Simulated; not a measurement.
Rows from a G0W0 calculation on ZrO2 (P4_2/nmc) (G0W0 on PBE, plane waves, PAW; 6×6×4 mesh, 246 empty bands, screening to 138 eV, hard PAW files), in eV. Spin-orbit coupling is left out.

| row | k | band | start | Σx | Σc at the solution | Vxc |
| --- | --- | --- | --- | --- | --- | --- |
| A | (0.167, 0.167, 0.000) | c2 | 16.113 | -11.597 | -5.176 | -17.717 |
| B | Γ | c1 | 15.240 | -10.588 | -5.416 | -16.940 |
| C | (0.167, 0.167, 0.000) | v1 | 11.213 | -26.439 | 4.556 | -21.336 |
| D | Γ | c2 | 15.764 | -11.032 | -5.030 | -16.935 |
| E | (0.167, 0.167, 0.000) | c1 | 15.873 | -11.467 | -5.387 | -17.843 |
| F | Γ | v1 | 11.111 | -26.326 | 4.558 | -21.212 |

**Question.** Give the quasiparticle energies and the shift of each level.

The quasiparticle equation reads E = start + Σx + Σc(E) − Vxc.

| row | E (eV) | shift (eV) |
| --- | --- | --- |
| A | 17.057 | +0.944 |
| B | 16.175 | +0.935 |
| C | 10.667 | −0.546 |
| D | 16.636 | +0.872 |
| E | 16.863 | +0.989 |
| F | 10.555 | −0.556 |

The gap over the computed points goes from 4.03 eV to 5.51 eV.

Limits: not at the basis limit; no spin-orbit coupling.

Wall times in the study that this comes from, which may hold more runs than are used here (ZrO2, 6 atoms), all on 1 × NVIDIA H100 80GB HBM3 (shared by up to 6 runs) with 3 threads of AMD EPYC 7R13 (Zen 3), shared host:

| run | level | k-mesh | cutoff | empty bands | screening cutoff | frequencies | runs | wall time |
| --- | --- | --- | --- | --- | --- | --- | --- | --- |
| SCF and bands | PBE | 6×6×4 | 420 eV | – | – | – | 1 | 8.2 s |
| G0W0 | PBE | 4×4×2 to 6×6×4 | 420 eV to 930 eV | 87 to 530 | 69 eV to 230 eV | contour deformation; plasmon pole | 7 | 14 s to 1.9 min each |
| SCF and bands | HSE06 | 4×4×4 | 420 eV | – | – | – | 1 | 25 s |
| SCF and bands | PBE, spin-orbit | 6×6×4 | 420 eV | – | – | – | 1 | 20 s |
| G0W0 | HSE06 | 6×6×4 | 420 eV | 246 | 138 eV | contour deformation | 1 | 72 s |
| SCF and optical response | PBE | 6×6×4 | 420 eV | – | – | – | 1 | 15 s |
| dielectric response | PBE | 6×6×4 | 420 eV | – | – | – | 1 | 23 s |
| G0W0 (altered settings) | PBE | 4×4×4 | 420 eV | 199 | 40 eV | contour deformation | 1 | 16 s |
| SCF and bands | PBE0 | 4×4×4 | 420 eV | – | – | – | 1 | 17 s |
| SCF and bands | LDA | 6×6×4 | 420 eV | – | – | – | 1 | 5.1 s |
| G0W0 | PBE0 | 6×6×4 | 420 eV | 246 | 138 eV | contour deformation | 1 | 67 s |
| SCF and bands | dielectric-dependent PBE0 | 4×4×4 | 420 eV | – | – | – | 1 | 28 s |

[Runs of the session that timed out or met a known fault of the program may be left out.]

[Cells called generated may have been cut or substituted from an entry of the Crystallography Open Database or the Materials Project.]

[Hosts, paths, dates, database ids (printed as entryN), source tags and the programs' standing remarks are cut or masked in the printed files.]
